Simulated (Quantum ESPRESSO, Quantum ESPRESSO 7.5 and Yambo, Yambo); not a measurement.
## SnTe (Fm-3m): Bethe-Salpeter spectra with Yambo

Wanted: excitons and ε₂ of SnTe (Fm-3m), with cost.

Calculated with Quantum ESPRESSO 7.5 and Yambo 5.3.0; PBE and many-body steps on it, plane waves.

The database entry behind the starting cell differs from later determinations by our own check (about 0.3 % short), so it need not match the best structure at ambient conditions.

**1. The structure**

Symmetry: Fm-3m, No. 225, cubic system. The conventional cell has a = 6.302 Å, b = 6.302 Å, c = 6.302 Å, α = 90.00°, β = 90.00°, γ = 90.00°. Sn has 6 Te at 3.15 Å nearest. Nearest to Te lie 6 Sn at 3.15 Å. Farther neighbours and most contacts between anions are not listed.

The cell and positions come from the Crystallography Open Database and are kept as given unless a step says otherwise. Spin-orbit coupling is left out unless a step names it.

**2. Empty states on the mesh, 4×4×4 mesh, 165 bands**

This step: Quantum ESPRESSO 7.5; DFT, PBE, plane waves, norm-conserving pseudopotentials.

The sums over transitions need many empty states on a uniform mesh; this step solves for them.

pw.in

```
&control
  calculation = 'nscf'
  prefix = 'x'
  outdir = 'o'
  pseudo_dir = 'pseudo'
/
&system
  ibrav = 0
  nat = 2
  ntyp = 2
  ecutwfc = 88.0
  nbnd = 165
  force_symmorphic = .true.
/
&electrons
  conv_thr = 1e-9
  electron_maxstep = 80
  diago_full_acc = .true.
  diago_thr_init = 5e-6
/
ATOMIC_SPECIES
  Sn 118.71 Sn.upf
  Te 127.6 Te.upf
CELL_PARAMETERS angstrom
  -0.0000000000 3.1508500000 3.1508500000
  3.1508500000 -0.0000000000 3.1508500000
  3.1508500000 3.1508500000 -0.0000000000
ATOMIC_POSITIONS crystal
  Sn 0.0000000000 0.0000000000 0.0000000000
  Te 0.5000000000 0.5000000000 0.5000000000
K_POINTS automatic
  4 4 4 0 0 0
```

On the command line:

```console
$ OMP_NUM_THREADS=1 mpirun -n 4 pw.x -nk 4 -in pw.in > pw.out
```

Output:

```text
Program PWSCF v.7.5 starts

     This program is part of the open-source Quantum ESPRESSO suite
     for quantum simulation of materials; please cite
         "P. Giannozzi et al., J. Phys.:Condens. Matter 21 395502 (2009);
         "P. Giannozzi et al., J. Phys.:Condens. Matter 29 465901 (2017);
         "P. Giannozzi et al., J. Chem. Phys. 152 154105 (2020);
     in publications or presentations arising from this work. More details at

     Atomic positions and unit cell read from directory:
     o/x.save/

     Message from routine setup:
[...]
52.3590  52.6671  54.3267  54.3267  54.7919  54.9574  54.9574  55.9153
     [... 9 further rows ...]
    95.1486  95.3919  95.4599  95.4599  95.5673  97.1703  97.1703  98.2508
    98.2508  98.8218  98.8218  99.1750  99.7797

          k = 0.3536 0.0000 0.0000 (  5862 PWs)   bands (ev):

     [... further k-points ...]

     highest occupied, lowest unoccupied level (ev):    11.4833   11.5768

     XML data file, pseudopotentials, collected wavefunctions

=------------------------------------------------------------------------------=
   JOB DONE.
=------------------------------------------------------------------------------=
```

Run time: 25 s. Hardware: 4 MPI ranks of Arm Neoverse V1, shared host; peak memory 0.56 GiB.

This step gave:

| Item | Value |
| --- | --- |
| gap | 0.09347 eV |
| k of the valence top | 0, 0, -0.5 |
| k of the conduction bottom | 0, 0, -0.5 |
| least direct gap | 0.09347 eV |
| k points computed | 8 |
| lowest point of the top converged band, above the valence top | 87.2784 eV |

On this mesh the gap is 0.093 eV.

The density comes from a self-consistent run that is not shown.

**3. Conversion and set-up**

This step: Yambo 5.3.0; conversion and set-up on PBE, plane waves, norm-conserving pseudopotentials.

The states are converted to the many-body program's format and the q mesh is built.

On the command line:

```console
$ (cd o/x.save; p2y > p2y.log; mv SAVE ../..); yambo > setup.log
```

Output:

```text
 Yambo, version 5.3.0

 [02] CORE Variables Setup
 =========================

  [02.01] Unit cells
  ==================

  Cell kind             :  FCC
  Atoms in the cell     :  Sn  Te
  number of Sn atoms    :  1
  number of Te atoms    :  1

  List of atomic masses
  Mass of Sn    :  118.7100
  Mass of Te    :  127.6000

  List of atomic coordinates    : [cc]
  Sn1       :  0.000000  0.000000  0.000000  order 1
  Te1       :  5.954244  5.954244  5.954244  order 2

  Alat factors          :  5.954244  5.954244  5.954244 [a.u.]
  Direct lattice volume :  422.1918 [a.u.]
[...]
==========================================

 IBZ Q-points                                      :   8
 BZ  Q-points                                      :   64

 K/Q-points units:
 rlu = crystal or reduced units; cc = cartesian coordinates; iku = interal k-units

 Q [1]          [rlu]:  0.000000  0.000000  0.000000
 Q [2]          [rlu]:  0.78548E-18  0.78548E-18  0.25000
 Q [3]          [rlu]: -0.15710E-17 -0.15710E-17 -0.50000
[...]
Q [7]          [rlu]: -0.49919E-17 -0.50000     -0.50000
 Q [8]          [rlu]:  0.250000 -0.500000 -0.250000

  [03.01] X indexes
  =================

   [03.01.01] Sigma indexes
   ========================

 [06] Game Over & Game summary
```

**4. Screening and self-energy, 4×4×4 mesh, 165 bands, screening to 163.3 eV**

G0W0 replaces the xc potential by the self-energy, built once from these orbitals. Only a window of levels is corrected, while the sums run over the empty bands that the input names.

This step: G0W0 on PBE, plane waves, norm-conserving pseudopotentials.

gw1.in

```
HF_and_locXC
gw0
dyson
ppa
em1d
rim_cut
RandQpts= 1000000
RandGvec= 1 RL
EXXRLvcs= 88 Ry
VXCRLvcs= 352 Ry
Chimod= "HARTREE"
% BndsRnXp
 1 | 165 |
%
NGsBlkXp= 12 Ry
% LongDrXp
 1 | 1 | 1 |
%
% GbndRnge
 1 | 165 |
%
DysSolver= "n"
ExtendOut
PPAPntXp= 27.21138 eV
% QPkrange
 3 | 3 | 22 | 25 |
 1 | 1 | 22 | 25 |
%
```

On the command line:

```console
$ OMP_NUM_THREADS=1 mpirun -n 4 yambo -F gw1.in -J gw1 -C gw1 > gw1.log
```

Output:

```text
 Yambo, version 5.3.0

 [02] CORE Variables Setup
 =========================

  [... cell, symmetries and grids as in the set-up ...]

  [02.05] Energies & Occupations
  ==============================

  [X] === General ===
  [X] Electronic Temperature                        :  0.000000  0.000000 [eV K]
  [X] Bosonic    Temperature                        :  0.000000  0.000000 [eV K]
  [X] Finite Temperature mode                       : no
  [X] El. density                                   :  0.73527E+24 [cm-3]
[...]
QP @ state[ 1 ] b range                          :  22  25
   QP @ state[ 2 ] K range                          :  3  3
   QP @ state[ 2 ] b range                          :  22  25
   GF energies kind                                 : Perdew, Burke & Ernzerhof(X)+Perdew, Burke & Ernzerhof(C)
   GF WF`s kind                                     : Perdew, Burke & Ernzerhof(X)+Perdew, Burke & Ernzerhof(C)
   Xs energies kind                                 : Perdew, Burke & Ernzerhof(X)+Perdew, Burke & Ernzerhof(C)
   Xs WF`s kind                                     : Perdew, Burke & Ernzerhof(X)+Perdew, Burke & Ernzerhof(C)

 [11] Game Over & Game summary
```

This step gave:

* G0W0 gap on the points computed: 0.1565 eV
* starting gap on the mesh: 0.09347 eV
* k of the valence top: 0, 0, -0.5
* k of the conduction bottom: 0, 0, -0.5
* least direct G0W0 gap on the computed points: 0.1565 eV

The gap on the mesh goes from 0.09 eV to 0.16 eV, a correction of +0.06 eV.

The gap opens by 0.063 eV; the next steps shift the empty bands rigidly by 0.063 eV. The exciton steps add spin-orbit coupling, which this shift does not hold.

**5. Empty states on the mesh, 4×4×4 mesh, 74 bands**

This step: Quantum ESPRESSO 7.5; DFT, PBE with spin-orbit coupling, plane waves, norm-conserving pseudopotentials.

pw.in: that of step 2 with these lines changed.

```diff
@@ -11,4 +11,6 @@
   ecutwfc = 88.0
-  nbnd = 165
+  nbnd = 74
   force_symmorphic = .true.
+  noncolin = .true.
+  lspinorb = .true.
 /
```

On the command line:

```console
$ OMP_NUM_THREADS=1 mpirun -n 4 pw.x -nk 4 -in pw.in > pw.out
```

Output:

```text
[banner, memory and clock lines left out]
Program PWSCF v.7.5 starts

     Atomic positions and unit cell read from directory:
     o/x.save/

     Message from routine setup:
     using ibrav=0 with symmetry is DISCOURAGED, use correct ibrav instead

     G-vector sticks info

     bravais-lattice index     =            0
     lattice parameter (alat)  =       8.4206  a.u.
     unit-cell volume          =     422.1918 (a.u.)^3
     number of atoms/cell      =            2
     number of atomic types    =            2
     number of electrons       =        46.00
[...]
-148.1552-148.1552-118.3842-118.3842-104.9707-104.9707 -95.2621 -95.2621
[...]
31.2371  31.2371

          k =-0.3536-0.3536 0.3536 (  5900 PWs)   bands (ev):

  -148.1552-148.1552-118.3842-118.3842-104.9707-104.9707 -95.2621 -95.2621
[...]
20.5107  20.5107  20.5193  20.5193  21.0445  21.0445  21.0986  21.0986
    26.4104  26.4104  26.6016  26.6016  26.9290  26.9290  27.1132  27.1132
    27.8555  27.8555

          k = 0.3536 0.0000 0.0000 (  5862 PWs)   bands (ev):

     [... further k-points ...]

     highest occupied, lowest unoccupied level (ev):    11.3645   11.6283

     XML data file, pseudopotentials, collected wavefunctions
```

Elapsed: 15 s, on 4 MPI ranks; peak memory 0.57 GiB.

This step gave:

| Item | Value |
| --- | --- |
| gap | 0.2638 eV |
| k of the valence top | 0, 0, -0.5 |
| k of the conduction bottom | 0, 0, -0.5 |
| least direct gap | 0.2638 eV |
| k points computed | 8 |
| lowest point of the top converged band, above the valence top | 14.53 eV |

On this mesh the gap is 0.264 eV.

The density comes from a self-consistent run that is not shown, made with spin-orbit coupling and fully relativistic files.

**6. Conversion and set-up**

This step: Yambo 5.3.0; conversion and set-up on PBE with spin-orbit coupling, plane waves, norm-conserving pseudopotentials.

On the command line:

```console
$ (cd o/x.save; p2y > p2y.log; mv SAVE ../..); yambo > setup.log
```

Output:

```text
 Yambo, version 5.3.0

 [02] CORE Variables Setup
 =========================

  [02.01] Unit cells
  ==================

  Cell kind             :  FCC
  Atoms in the cell     :  Sn  Te
  number of Sn atoms    :  1
  number of Te atoms    :  1

  List of atomic masses
  Mass of Sn    :  118.7100
  Mass of Te    :  127.6000

  List of atomic coordinates    : [cc]
  Sn1       :  0.000000  0.000000  0.000000  order 1
  Te1       :  5.954244  5.954244  5.954244  order 2

  Alat factors          :  5.954244  5.954244  5.954244 [a.u.]
  Direct lattice volume :  422.1918 [a.u.]
[...]
==========================================

 IBZ Q-points                                      :   8
 BZ  Q-points                                      :   64

 K/Q-points units:
 rlu = crystal or reduced units; cc = cartesian coordinates; iku = interal k-units

 Q [1]          [rlu]:  0.000000  0.000000  0.000000
 Q [2]          [rlu]:  0.78548E-18  0.78548E-18  0.25000
 Q [3]          [rlu]: -0.15710E-17 -0.15710E-17 -0.50000
[...]
Q [7]          [rlu]: -0.49919E-17 -0.50000     -0.50000
 Q [8]          [rlu]:  0.250000 -0.500000 -0.250000

  [03.01] X indexes
  =================

   [03.01.01] Sigma indexes
   ========================

 [06] Game Over & Game summary
```

(Part 1 of 3 ends here.)

[Paths, hosts, dates, memory and timing lines, banners, echoed tables and standing remarks are left out of the program output.]

[Logs are printed without paths, hosts, clocks, repeated set-up lines and the standing remarks that a program may print on its own settings, such as how far it seeks lower states.]

[Runs of the session that timed out or met a known fault of the program may be left out.]

[Hosts, paths, dates, database ids (printed as entryN), source tags and the programs' standing remarks are cut or masked in the printed files.]
